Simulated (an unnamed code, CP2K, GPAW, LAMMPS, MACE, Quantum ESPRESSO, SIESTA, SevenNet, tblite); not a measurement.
# GPAW on liquid N-methylformamide at 298 K (108 atoms): settings against a plane-wave reference

How do the settings of GPAW change the result for liquid N-methylformamide at 298 K (108 atoms)? A plane-wave run serves as the yardstick.

Method: the method is named at each step, in GPAW 26.7.0.

## (1) Set-up

The cell holds 108 atoms: 24 C, 12 N, 12 O and 60 H. Cell: a = 10.550 Å, b = 10.550 Å, c = 10.550 Å, α = 90.0°, β = 90.0°, γ = 90.0°. 12 N-methylformamide placed at random, at 1 g/cm³; overlaps pushed apart, then 10 ps at 398 K with MMFF94 bonds, angles, torsions, charges and radii (Halgren, J. Comput. Chem. 17, 490 (1996)) in harmonic and 12-6 forms. Snapshot after 20 ps at 298 K and fixed volume.

The yardstick, on the same geometry:

| Item | Value |
| --- | --- |
| method | Kohn-Sham DFT, PBE, SSSP efficiency 1.3.0 pseudopotentials, plane waves (Quantum ESPRESSO 7.5); sssp-pbe-1.3.0-efficiency, cutoffs 60/480 Ry, Γ point |
| r.m.s. force component | 0.9497 eV/Å |
| longest force | 3.905 eV/Å |
| pressure | 2.28 GPa |
| gap (highest filled to lowest empty level) | 4.049 eV |
| time | 2.4 min on 2 MPI ranks of Arm Neoverse V1, shared host |
| CPU time | 4.8 min |

## (2) PBE, LCAO dzp, h 0.18 Å

Method: Kohn-Sham DFT, PBE, PAW, atomic orbitals (dzp).

run.py

```python
import numpy as np
from ase.io import read
from gpaw import GPAW, FermiDirac
from ase.parallel import parprint as print

atoms = read("structure.xyz")
atoms.calc = GPAW(
    mode="lcao",
    basis="dzp",
    h=0.18,
    xc="PBE",
    kpts={"size": (1, 1, 1), "gamma": True},
    occupations=FermiDirac(0.05),
    maxiter=200,
    symmetry={"point_group": False},
    txt="gpaw.txt",
)
energy = atoms.get_potential_energy(force_consistent=True)
forces = atoms.get_forces()
print(f"energy {energy:.6f} eV")
print("forces (eV/A)")
for i, (a, f) in enumerate(zip(atoms, forces)):
    print(f"{i:4d} {a.symbol:2s} {f[0]:10.5f} {f[1]:10.5f} {f[2]:10.5f}")
print(f"Fermi level {atoms.calc.get_fermi_level():.4f} eV")
for k in range(len(atoms.calc.get_ibz_k_points())):
    for s in range(atoms.calc.get_number_of_spins()):
        e = atoms.calc.get_eigenvalues(kpt=k, spin=s)
        n = np.searchsorted(e, atoms.calc.get_fermi_level())
        print(f"k {k} spin {s} levels about the Fermi level:", np.round(e[max(n - 6, 0):n], 4).tolist(), "|", np.round(e[n:n + 6], 4).tolist())
```

structure.xyz

```xyz
108
Lattice="10.55022 0.00000 0.00000 0.00000 10.55022 0.00000 0.00000 0.00000 10.55022" Properties=species:S:1:pos:R:3 pbc="T T T"
C 4.46696 10.45464 2.75635
N 3.07075 10.25882 2.70138
C 2.21776 0.46927 3.45910
O 2.54303 1.31350 4.29658
H 4.89256 10.16978 1.78404
H 4.62427 0.99911 2.92410
H 4.86513 9.88819 3.60775
H 2.67976 9.67392 1.98312
H 1.15441 0.23379 3.23660
C 0.94773 5.73510 8.87041
N 0.38973 6.29943 10.13285
C 9.66991 6.80996 10.10743
O 9.03194 6.84467 9.05072
H 0.35280 5.91688 7.98504
H 1.95095 6.09940 8.66173
H 0.91449 4.68746 9.05378
H 1.01324 6.42772 0.43298
H 9.37535 7.27459 0.51316
C 6.59684 3.06568 2.13716
N 7.49762 4.14413 1.95401
C 8.43733 4.32538 2.97717
O 8.81798 3.47904 3.75799
H 7.05525 2.19455 2.53786
H 5.84134 3.38778 2.90521
H 6.07608 2.77576 1.18764
H 7.32586 4.98108 1.37912
H 8.98784 5.24947 2.77450
C 2.87388 2.40007 7.08700
N 3.87794 2.83178 6.04728
C 4.74844 3.87773 6.32222
O 4.97464 4.32686 7.42261
H 1.90326 2.73208 6.63092
H 2.98033 1.29947 7.14915
H 3.08256 2.85795 8.07324
H 3.71410 2.57446 5.09101
H 5.28840 4.16048 5.43663
C 4.10235 5.05334 0.59155
N 4.89551 5.25781 9.96542
C 5.94167 6.07207 10.05942
O 6.51339 6.38911 0.56117
H 4.33656 5.84514 1.37438
H 3.06494 5.17003 0.30902
H 4.40282 4.05181 0.95838
H 4.65518 4.89572 8.99754
H 6.37814 6.21788 9.10505
C 1.13035 3.26403 1.54170
N 1.62252 3.78690 2.77914
C 1.62864 5.07487 3.17678
O 1.46310 6.05994 2.43752
H 0.32347 2.47571 1.75134
H 0.81110 4.13569 0.96134
H 1.84207 2.79855 0.93391
H 1.99283 3.07971 3.39675
H 1.82202 5.22088 4.23845
C 7.59901 6.94067 4.95206
N 6.91061 7.48158 3.84492
[... 48 atom lines left out ...]
H 0.60822 0.35217 8.18739
H 2.10414 0.10413 9.17310
H 9.85855 0.70402 10.07557
H 9.96743 10.21557 1.46142
```

Started as:

```bash
> OMP_NUM_THREADS=1 mpirun -np 2 gpaw python run.py > output.txt
```

Log:

```text
energy -597.940688 eV
forces (eV/A)
   0 C     0.56635    0.97694    0.05125
   1 N    -1.19270    1.09771    1.19473
   2 C    -0.15878   -1.74984   -1.77020
   3 O     0.61606    1.28607    0.86787
   4 H     0.49609   -0.23921   -0.15721
   5 H     0.40504   -0.13137    0.07769
   6 H     0.76496   -0.26021    0.26109
   7 H    -1.00091   -0.74096   -0.84067
   8 H    -0.35239   -0.08014   -0.04788
   9 C    -0.14934    0.79757    1.63100
  10 N     0.42637    0.45588   -0.26204
  11 C     2.01421    0.13010    0.12785
  12 O    -1.53135    0.14937   -0.92727
  13 H    -0.84632    0.61012   -0.42487
  14 H     0.88514    0.19498    0.09645
  15 H     0.54244   -1.96615   -0.23172
  16 H    -0.69222   -0.19926   -0.46161
  17 H    -0.50532    0.16715    0.59934
  18 C    -2.33984    0.76408   -0.67056
  19 N     2.16887    0.18573    1.59825
  20 C    -0.56115    0.46972   -3.53996
  21 O     0.27367   -1.61989    2.18011
  22 H     1.18015   -1.35269    0.55858
  23 H    -0.34550   -0.32343   -0.25080
[...]
100 N     2.45704   -1.26993   -0.21480
 101 C    -2.39924    3.20272   -0.85095
 102 O     3.57866   -3.26474    0.83450
 103 H     0.38691   -1.60334   -0.78383
 104 H     0.46106   -0.48801    0.09528
 105 H     0.23200    0.24165    0.65983
 106 H    -1.15814    1.30274   -0.47921
 107 H    -1.41598    0.02784    0.96836
Fermi level 0.6453 eV
k 0 spin 0 levels about the Fermi level: [-1.4637, -1.4151, -1.3453, -1.281, -1.2009, -0.9053] | [3.1283, 3.1837, 3.3459, 3.4524, 3.4696, 3.5625]
```

gpaw.txt:

```text
Input parameters:
  mode=LCAO(),
  basis={'default': 'dzp'},
  h=0.18,
  kpts=MonkhorstPack(size=(1, 1, 1), gamma=True),
  maxiter=200,
  occupations=Occupations(name='fermi-dirac', width=0.05, fixmagmom=False),
  symmetry=Symmetry(point_group=False),
  xc=XC(name='PBE')
Unit cell  # Å
| periodic |         x |         y |         z |   lengths |    angles |
|----------|-----------|-----------|-----------|-----------|-----------|
|      yes | 10.550220 |  0.000000 |  0.000000 | 10.550220 | 90.000000 |
|      yes |  0.000000 | 10.550220 |  0.000000 | 10.550220 | 90.000000 |
|      yes |  0.000000 |  0.000000 | 10.550220 | 10.550220 | 90.000000 |
Number of symmetries: 1
Symmetry operations  # r_c * U_cc + t_c -> r_c
|   | kind |            matrix            |
|---|------|------------------------------|
| 0 |  E   |  1, 0, 0,  0, 1, 0,  0, 0, 1 |
BZ-sampling:
  Number of BZ points: 1
  Number of IBZ points: 1
  Monkhorst-Pack size: [1, 1, 1]
  Monkhorst-Pack shift: [0, 0, 0]
[... lines left out ...]
        l=0, rc=6.4219 Bohr: 1s-sz confined orbital
        l=0, rc=3.6094 Bohr: 1s-dz split-valence wave
        l=1, rc=6.4219 Bohr: p-type Gaussian polarization
      Number of RI-basis functions 0
Reference energy: -67683.370170  # eV
eigensolver:
density mixing:
  MSR1-Mixer
occupation numbers:
  Fermi-Dirac:
    width: 0.0500  # eV
FastPoissonSolver using
    Stencil: 6*3+1=19 point O(h^6) finite-difference Laplacian
xc functional:
  name: PBE with 2 nearest neighbor stencil
interpolation: tri-quintic # 5. degree polynomial
convergence criteria:
- Maximum [total energy] change in last 3 cyles: 0.0005 eV / valence electron
- Maximum integral of absolute [dens]ity change: 0.0001 electrons / valence electron
- Maximum integral of absolute [eigenst]ate change: 4e-08 eV^2 / valence electron
maximum number of iterations: 200
SCF iterations
|iter     |      energy | eigst |  dens |
|---------|-------------|-------|-------|
|iter:   1| -618.985265 |      c|       |
|iter:   2| -614.778522 |      c| -0.78 |
|iter:   3| -598.324708 |      c| -0.82 |
|iter:   4| -598.025296 |      c| -1.43 |
|iter:   5| -597.975716 |      c| -1.97 |
|iter:   6| -597.940438c|      c| -2.26 |
|iter:   7| -597.940889c|      c| -2.84 |
|iter:   8| -597.940692c|      c| -3.25 |
|iter:   9| -597.940690c|      c| -3.66 |
|iter:  10| -597.940688c|      c| -4.13c|
Converged in 10 steps
Energy contributions relative to reference atoms: (reference = -67683.370170)
Energy contributions:
  Kinetic:         522.530267
  Coulomb:        -561.821477
  Zero:              6.208554
  External:          0.000000
  Xc:             -564.858031
  Entropy:          -0.000000
  Spinorbit:         0.000000
  ----------------------------
  Free energy:    -597.940688
  Extrapolated:   -597.940688
dipole moment: (-55.727691, -15.171346, 22.900958)  # |e|*Ang
Fermi level: 0.645
Eigenvalues  # (at kpt = [0.000, 0.000, 0.000])
| band index |      eig [eV] | occ [0-2] |
|------------|---------------|-----------|
|          0 |       -22.343 |     2.000 |
|        ... |               |           |
|        136 |        -1.549 |     2.000 |
|        137 |        -1.473 |     2.000 |
[...]
|        151 |         3.811 |     0.000 |
|        ... |               |           |
|        176 |         6.920 |     0.000 |
Gap: 4.034 eV
Transition (v -> c):
  (s=0, k=0, n=143, [0.00, 0.00, 0.00]) -> (s=0, k=0, n=144, [0.00, 0.00, 0.00])
No difference between direct/indirect transitions
```

Banners, paths, timers and routine set-up lines are dropped from the logs unmarked, and long logs keep their key lines alone; longer cuts are marked.

Compared with the plane-wave run:

| Item | Value |
| --- | --- |
| r.m.s. force component | 1.138 eV/Å |
| r.m.s. difference of force components | 375.2 meV/Å |
| longest difference of force vectors | 1433 meV/Å |
| force difference over r.m.s. force | 39.51 % |
| slope of forces against the reference's | 1.14 |
| correlation of force components | 0.9513 |
| gap (highest filled to lowest empty level) | 4.034 eV |
| gap difference | -0.0156 eV |

This run lies far from the reference in forces at the same functional.

Length of the force difference by element (eV/Å):

| element | atoms | mean | most |
| --- | --- | --- | --- |
| C | 24 | 0.34 | 0.63 |
| H | 60 | 0.59 | 0.80 |
| N | 12 | 0.38 | 0.54 |
| O | 12 | 1.3 | 1.4 |

Levels nearest the highest filled one (eV from it): -0.56, -0.51, -0.44, -0.38, -0.30, 0.00, 4.03, 4.09, 4.25, 4.36, 4.37, 4.47.

Local excerpt of 12 atoms (numbers count through the whole input) about H87, picked at random; x, y, z are measured from there.

| atom | x | y | z | distance (Å) | bonds | Fx | Fy | Fz (eV/Å) |
| --- | --- | --- | --- | --- | --- | --- | --- | --- |
| H87 | 0.00 | 0.00 | 0.00 | 0.00 | 1 | -0.19 | 0.59 | 0.60 |
| C82 | 0.47 | -0.81 | -0.56 | 1.09 | 4 | 0.90 | -0.98 | 0.10 |
| H88 | 0.78 | -0.43 | -1.53 | 1.77 | 1 | 0.30 | 0.62 | -0.87 |
| H86 | -0.27 | -1.58 | -0.78 | 1.79 | 1 | -0.24 | -0.47 | 0.30 |
| N83 | 1.65 | -1.41 | 0.10 | 2.17 | 3 | -0.36 | 0.64 | -0.49 |
| H89 | 2.44 | -0.80 | 0.37 | 2.59 | 1 | -0.01 | 0.34 | -0.02 |
| H33 | -2.59 | -0.37 | -0.86 | 2.76 | 1 | -0.53 | -0.15 | 0.12 |
| H34 | -2.49 | 1.19 | 0.07 | 2.76 | 1 | 0.10 | 0.23 | -0.12 |
| O31 | -0.60 | 2.66 | -0.58 | 2.79 | 1 | 0.62 | 1.50 | 2.76 |
| N29 | -1.70 | 1.16 | -1.96 | 2.84 | 3 | 0.55 | 1.75 | 2.81 |
| C30 | -0.83 | 2.21 | -1.68 | 2.90 | 3 | -1.85 | -3.14 | -1.88 |
| C28 | -2.70 | 0.73 | -0.92 | 2.95 | 4 | 0.67 | 0.17 | -1.93 |

Atoms are counted from 1 here, from 0 in the log.

Forces lie 40 % from the reference's.

## (3) PBE, LCAO szp(dzp), h 0.18 Å

Method: Kohn-Sham DFT, PBE, PAW, atomic orbitals (szp(dzp)).

Changes to run.py since step 2:

```diff
@@ -3,3 +3,2 @@
 from gpaw import GPAW, FermiDirac
-from ase.parallel import parprint as print
 
@@ -8,3 +7,3 @@
     mode="lcao",
-    basis="dzp",
+    basis="szp(dzp)",
     h=0.18,
```

structure.xyz is that of step 2.

Started as:

```bash
> OMP_NUM_THREADS=1 python run.py > output.txt
```

Log:

```text
energy -521.847222 eV
forces (eV/A)
   0 C     0.34357    0.88539    0.14136
   1 N    -0.56300    0.69273    1.25498
   2 C    -0.03914   -0.62106   -0.84216
   3 O     1.10741    2.42004    1.88769
   4 H     1.11586   -0.72530   -1.84046
   5 H     0.48399    1.68299    0.39328
[...]
105 H     2.11194    0.79166    0.78536
 106 H    -2.87687    2.70021   -0.59887
 107 H    -2.95592    0.76873    1.97174
Fermi level 0.0846 eV
k 0 spin 0 levels about the Fermi level: [-1.8545, -1.7698, -1.6556, -1.5569, -1.4763, -1.1321] | [2.5045, 2.5749, 2.6325, 2.7447, 2.9905, 2.9966]
```

gpaw.txt:

```text
Input parameters:
  mode=LCAO(),
  basis={'default': 'szp(dzp)'},
  h=0.18,
  kpts=MonkhorstPack(size=(1, 1, 1), gamma=True),
  maxiter=200,
  occupations=Occupations(name='fermi-dirac', width=0.05, fixmagmom=False),
[... lines left out ...]
  Fermi-Dirac:
[... lines left out ...]
convergence criteria:
- Maximum [total energy] change in last 3 cyles: 0.0005 eV / valence electron
[... lines left out ...]
Converged in 10 steps
[... lines left out ...]
  Free energy:    -521.847222
[... lines left out ...]
Fermi level: 0.085
[... lines left out ...]
|        ... |               |           |
|        176 |         7.866 |     0.000 |
Gap: 3.637 eV
Transition (v -> c):
  (s=0, k=0, n=143, [0.00, 0.00, 0.00]) -> (s=0, k=0, n=144, [0.00, 0.00, 0.00])
No difference between direct/indirect transitions
```

Hardware: 1 thread.

Compared with the plane-wave run:

```yaml
r_m_s_force_component: 1.693 eV/Å
r_m_s_difference_of_force_components: 1304 meV/Å
longest_difference_of_force_vectors: 3013 meV/Å
force_difference_over_r_m_s_force: 137.3 %
slope_of_forces_against_the_reference_s: 1.148
correlation_of_force_components: 0.6436
spacing_of_highest_filled_and_lowest_empty_level: 3.637 eV
gap_difference: -0.4126 eV
```

This is a coarse setting, run to see what it loses.

Against the first run (40 %), the force difference from the reference is 137 %, with 672 basis functions against 924: the smaller basis costs accuracy.

## (4) PBE, LCAO sz(dzp), h 0.18 Å

Method: Kohn-Sham DFT, PBE, PAW, atomic orbitals (sz(dzp)).

Changes to run.py since step 3:

```diff
@@ -7,3 +7,3 @@
     mode="lcao",
-    basis="szp(dzp)",
+    basis="sz(dzp)",
     h=0.18,
```

structure.xyz is that of step 3.

Log:

```text
energy -471.375721 eV
forces (eV/A)
   0 C     0.26875    0.91144    0.14319
   1 N    -0.33996    0.31810    0.98732
   2 C    -1.30894   -3.01981   -3.01911
   3 O     2.66027    6.29181    5.42341
   4 H     1.71148   -0.97938   -2.67487
   5 H     0.82574    2.53979    0.53840
   6 H     1.94418   -1.79422    2.56567
   7 H    -2.63227   -2.96172   -3.36439
   8 H    -3.43432   -1.12837   -0.95939
   9 C    -0.76808    1.77422    2.95592
  10 N     2.17031   -0.70404   -0.48954
  11 C     2.11097   -0.00576    2.38231
  12 O    -5.15341   -0.07854   -7.04079
  13 H    -2.61830    1.07899   -2.84931
  14 H     3.61063    1.12648   -0.57041
  15 H     0.40845   -5.19028    0.21509
  16 H     1.12309    0.06593    2.13809
  17 H    -1.09764    1.61744    3.75118
  18 C    -2.32235    1.72568   -1.26269
  19 N     1.65891   -0.41138    0.21744
  20 C    -1.94741    3.07367   -4.59044
  21 O     2.45909   -7.07068    7.05490
  22 H     2.57578   -3.98867    1.86412
  23 H    -2.12046    0.29705    1.54118
[...]
100 N     3.17983   -0.88324   -2.30716
 101 C    -4.74185    4.01785   -1.37400
 102 O     9.87275   -7.44672    3.00335
 103 H     0.16523   -4.93969   -1.15859
 104 H    -0.52241    0.74083   -2.07725
 105 H     3.05658    0.99019    0.77285
 106 H    -4.04024    3.80316   -0.96048
 107 H    -4.16307    1.15118    2.98769
Fermi level 0.2220 eV
k 0 spin 0 levels about the Fermi level: [-1.7959, -1.7139, -1.5762, -1.5351, -1.3577, -1.0097] | [2.3089, 2.4096, 2.4773, 2.6671, 2.7992, 2.8656]
```

gpaw.txt:

```text
Input parameters:
  mode=LCAO(),
  basis={'default': 'sz(dzp)'},
  h=0.18,
  kpts=MonkhorstPack(size=(1, 1, 1), gamma=True),
  maxiter=200,
  occupations=Occupations(name='fermi-dirac', width=0.05, fixmagmom=False),
  symmetry=Symmetry(point_group=False),
  xc=XC(name='PBE')
Unit cell  # Å
| periodic |         x |         y |         z |   lengths |    angles |
[... lines left out ...]
  Fermi-Dirac:
[... lines left out ...]
convergence criteria:
- Maximum [total energy] change in last 3 cyles: 0.0005 eV / valence electron
[... lines left out ...]
Converged in 10 steps
[... lines left out ...]
  Free energy:    -471.375721
  Extrapolated:   -471.375721
dipole moment: (-57.857874, -15.312470, 21.865850)  # |e|*Ang
Fermi level: 0.222
Eigenvalues  # (at kpt = [0.000, 0.000, 0.000])
| band index |      eig [eV] | occ [0-2] |
|------------|---------------|-----------|
|          0 |       -23.952 |     2.000 |
|        ... |               |           |
|        136 |        -1.887 |     2.000 |
|        137 |        -1.859 |     2.000 |
[...]
|        151 |         3.104 |     0.000 |
|        ... |               |           |
|        176 |         8.474 |     0.000 |
Gap: 3.319 eV
Transition (v -> c):
  (s=0, k=0, n=143, [0.00, 0.00, 0.00]) -> (s=0, k=0, n=144, [0.00, 0.00, 0.00])
No difference between direct/indirect transitions
```

Hardware: 1 thread.

Numbers from this run, and their distance from the reference:

```
r.m.s. force component                           : 2.88 eV/Å
r.m.s. difference of force components            : 2439 meV/Å
longest difference of force vectors              : 9292 meV/Å
force difference over r.m.s. force               : 256.8 %
slope of forces against the reference's          : 1.801
correlation of force components                  : 0.5938
gap (highest filled to lowest empty level) : 3.319 eV
gap difference                                   : -0.7306 eV
```

This is a coarse setting, run to see what it loses.

Against the first run (40 %), the force difference from the reference is 257 %, with 252 basis functions against 924: the smaller basis costs accuracy.

## (5) The ladder

Differences are against the plane-wave reference, forces as r.m.s. over components; share is that over the reference's r.m.s. force, slope the least-squares factor from reference forces to these. Total energies of different programs have different zeros and aren't compared.

| run | Δ force, r.m.s. (meV/Å) | share (%) | slope | Δ gap (eV) | cores | CPU time | memory (GiB) |
| --- | --- | --- | --- | --- | --- | --- | --- |
| reference | - | - | - | - | 2 | 4.8 min | 2.6 |
| GPAW PBE, LCAO dzp, h 0.18 Å | 375 | 39.5 | 1.140 | -0.0156 | 2 | - | - |
| GPAW PBE, LCAO szp(dzp), h 0.18 Å (coarse) | 1304 | 137 | 1.148 | -0.413 | 1 | - | - |
| GPAW PBE, LCAO sz(dzp), h 0.18 Å (coarse) | 2439 | 257 | 1.801 | -0.731 | 1 | - | - |

Rows marked coarse were listed beforehand as settings not expected to be converged; some can still land near the reference.

CPU time is summed over cores on a shared host, where runs went side by side, so it is rough. Memory under MPI is the largest rank's times the ranks.

## (6) What came out

* nearest in forces: GPAW PBE, LCAO dzp, h 0.18 Å, 40 %

The PBE run in local orbitals, coarse settings apart, differs by 40 % (GPAW PBE, LCAO dzp, h 0.18 Å); basis, grid and potentials can all enter. Runs with settings chosen to be coarse differ by 137 % (GPAW PBE, LCAO szp(dzp), h 0.18 Å) to 257 % (GPAW PBE, LCAO sz(dzp), h 0.18 Å), their programs' other errors included. At the same functional, gaps differ from the reference's 4.05 eV by between -0.73 and -0.02 eV. The network of contacts between molecules at the start is that of the classical potential that made the cell, and needn't be the one that DFT or experiment would give. The reference's PBE has no dispersion term, which matters for the binding between molecules or layers. The density was typed from a rule of thumb and may lie off the real one at this temperature. The electronic-structure runs sample only Γ, in a cell whose shortest periodic width is 11 Å.

[Also dropped from logs without a mark: logging warnings of Python, and SIESTA's first energy breakdown and zero terms.]

[Logs are printed without paths, hosts, clocks, repeated set-up lines and the standing remarks that a program may print on its own settings, such as how far it seeks lower states.]

[Hosts, paths, dates, database ids (printed as entryN), source tags and the programs' standing remarks are cut or masked in the printed files.]

[The MMFF94 radii named for the starting cell were scaled by 0.96; in molecules described by MMFF94, hydrogen bound to N, O or S took a small fixed 12-6 site in their place.]
